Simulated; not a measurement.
# ZnO (P6_3mc): the host for defect calculations

Aim: the runs on the perfect crystal ZnO (P6_3mc) that a defect calculation needs first.

Main program and level: unnamed code; plane-wave PAW DFT, r2SCAN; single point of the host's primitive cell on a dense mesh; PAW set soft_1, in the first sound run; inputs show where later runs differ.

Report form: the programs' logs are mostly left out.

**1. The starting structure**

It takes space group P6_3mc (No. 186, hexagonal). The conventional cell has a = 3.235 Å, b = 3.235 Å, c = 5.212 Å, α = 90.00°, β = 90.00°, γ = 120.00°. Nearest to Zn lie 4 O at 1.97 to 1.98 Å. O has 4 Zn at 1.97 to 1.98 Å nearest. Farther neighbours and most contacts between anions are not listed.

**2. Primitive cell on a dense mesh**

A dense mesh gives the host's converged energy, against which the supercell's sampling is tested.

dense/input.yaml reads:

```yaml
crystal:
  lattice:
    - [3.2348954936, 0.0, 0.0]
    - [-1.6174477468, 2.8015016761, 0.0]
    - [0.0, 0.0, 5.2122085006]
  atoms:
    - { symbol: Zn, position: [0.6666666667, 0.3333333333, 0.5004175159] }
    - { symbol: Zn, position: [0.3333333333, 0.6666666667, 0.0004175159] }
    - { symbol: O, position: [0.6666666667, 0.3333333333, 0.8798924841] }
    - { symbol: O, position: [0.3333333333, 0.6666666667, 0.3798924841] }
basis:
  ecutwfc: 500
  xc_grid: 2
hamiltonian:
  xc: r2scan
  pseudopotentials: { kind: paw, paw: { folder: soft_1 } }
kpoints:
  mp_grid: { grid: [10, 10, 6] }
scf:
  occupations: { method: fermi_dirac, width: 0.01 }
  max_iter: 80
```

Run with:

```console
dft run input.yaml --threads 8 --pin off --max-ram 15073MiB --backend cpu --events-out ev --progress --plain --runs-dir out
```

Run time: 3.7 s. Hardware: 8 threads of Arm Neoverse V1, shared host; peak memory 0.5 GiB; 19 s of CPU time.

**3. Self-consistent run**

This step: plane-wave PAW DFT, r2SCAN; single point of the defect-free supercell, a test of its k-points; PAW set soft_1.

System of this step: ZnO (P6_3mc). The cell holds 72 atoms: 36 Zn and 36 O. Cell: a = 9.705 Å, b = 9.705 Å, c = 10.424 Å, α = 90.0°, β = 90.0°, γ = 120.0°.

pristine.sampling/input.yaml reads:

```yaml
crystal:
  lattice:
    - [9.7046864809, 0.0, 0.0]
    - [-4.8523432405, 8.4045050282, 0.0]
    - [0.0, 0.0, 10.4244170012]
  atoms:
    - { symbol: Zn, position: [0.2222222222, 0.1111111111, 0.250208758] }
    - { symbol: Zn, position: [0.1111111111, 0.2222222222, 0.000208758] }
    - { symbol: O, position: [0.2222222222, 0.1111111111, 0.439946242] }
    - { symbol: O, position: [0.1111111111, 0.2222222222, 0.189946242] }
    - { symbol: Zn, position: [0.2222222222, 0.1111111111, 0.750208758] }
    - { symbol: Zn, position: [0.1111111111, 0.2222222222, 0.500208758] }
    - { symbol: O, position: [0.2222222222, 0.1111111111, 0.939946242] }
    - { symbol: O, position: [0.1111111111, 0.2222222222, 0.689946242] }
[... 60 atom lines left out ...]
    - { symbol: Zn, position: [0.8888888889, 0.7777777778, 0.750208758] }
    - { symbol: Zn, position: [0.7777777778, 0.8888888889, 0.500208758] }
    - { symbol: O, position: [0.8888888889, 0.7777777778, 0.939946242] }
    - { symbol: O, position: [0.7777777778, 0.8888888889, 0.689946242] }
basis:
  ecutwfc: 500
  xc_grid: 2
hamiltonian:
  xc: r2scan
  pseudopotentials: { kind: paw, paw: { folder: soft_1 } }
kpoints:
  mp_grid: { grid: [1, 1, 1], shift: [0.25, 0.25, 0.25] }
scf:
  occupations: { method: fermi_dirac, width: 0.01 }
  max_iter: 80
```

Elapsed: 24 s, on 8 threads; peak memory 2.6 GiB.

Numbers from this step:

```yaml
energy_over_dense_mesh: -0.007765 eV/atom
```

**4. Defect free supercell relaxed from its symmetric sites**

This cell, the one that will hold the defects, is built from the relaxed host. Its coarser k-points can move the atoms a little, so it is relaxed from the symmetric sites, as the reference for the test of stability.

This step: plane-wave PAW DFT, r2SCAN; relaxation of the defect-free supercell from its symmetric sites; PAW set soft_1.

pristine.symmetric/input.yaml, as its differences from pristine.sampling/input.yaml of step 3:

```diff
@@ -89 +89,12 @@
   max_iter: 80
+output:
+  forces: true
+relax:
+  f_tol: 0.01
+  max_steps: 60
+  escape_saddle: false
+checkpoint:
+  write: "../pristine.symmetric.run"
+  compress: false
+  write_wavefunctions: false
+  write_every: 100000
```

It took 59 s on 8 threads; peak memory 2.5 GiB; 7.1 min of CPU time.

Hardly anything moved in the relaxation; the energy changed by under 0.2 meV an atom.

**5. Defect free supercell relaxed from displaced atoms**

This step: plane-wave PAW DFT, r2SCAN; relaxation of the defect-free supercell from random displacements, a test of the host's stability; PAW set soft_1.

pristine.rattled/input.yaml, as its differences from pristine.symmetric/input.yaml of step 4:

```diff
@@ -93,6 +93,6 @@
   f_tol: 0.01
-  max_steps: 60
-  escape_saddle: false
+  max_steps: 120
+  random_displacement: { amplitude: 0.08, seed: 7969 }
 checkpoint:
-  write: "../pristine.symmetric.run"
+  write: "../pristine.rattled.run"
   compress: false
```

The job ended after 2.2 min (8 threads; peak memory 2.6 GiB; 17 min of CPU time).

Relaxation path:

```csv
step,energy less that of the first step (eV),largest force component (eV/Å)
1,0.0000,1.9954
2,-1.5386,1.2032
3,-2.7433,0.0241
4,-2.7434,0.0244
5,-2.7394,0.0292
6,-2.7440,0.0058
```

Relaxation step 5 was tried and not accepted.

The relaxation ends 38 meV an atom lower than the displaced start, with a largest force component of 0.0058 eV/Å.

**6. Summary of results**

```
supercell relaxed in its symmetry less the displaced and relaxed one : 0.000 eV
energy an atom at one point at (¼, ¼, ¼) less that on the dense mesh : -0.008 eV
```

In words: Step 5: The energy fell by 2.744 eV from the randomly displaced start; against the sites as typed, Zn69 ends farthest off, by 0.01 Å, once the mean shift is taken out. The displaced cell ends within 0.01 eV of the symmetric one relaxed in its symmetry, so no lower structure shows in this supercell. All at zero temperature.

[Logs are printed without paths, hosts, clocks, repeated set-up lines and the standing remarks that a program may print on its own settings, such as how far it seeks lower states.]

[Hosts, paths, dates, database ids (printed as entryN), source tags and the programs' standing remarks are cut or masked in the printed files.]

[Runs of the host that timed out are not shown.]

[For some hosts the program warned that the k-mesh of the response run may be too coarse for force constants and the static dielectric constant; such warnings are not always shown.]

[The program warned that the k-mesh of a response run behind this text may be too coarse: force constants, and the static dielectric constant and all else formed from them, are not shown converged.]
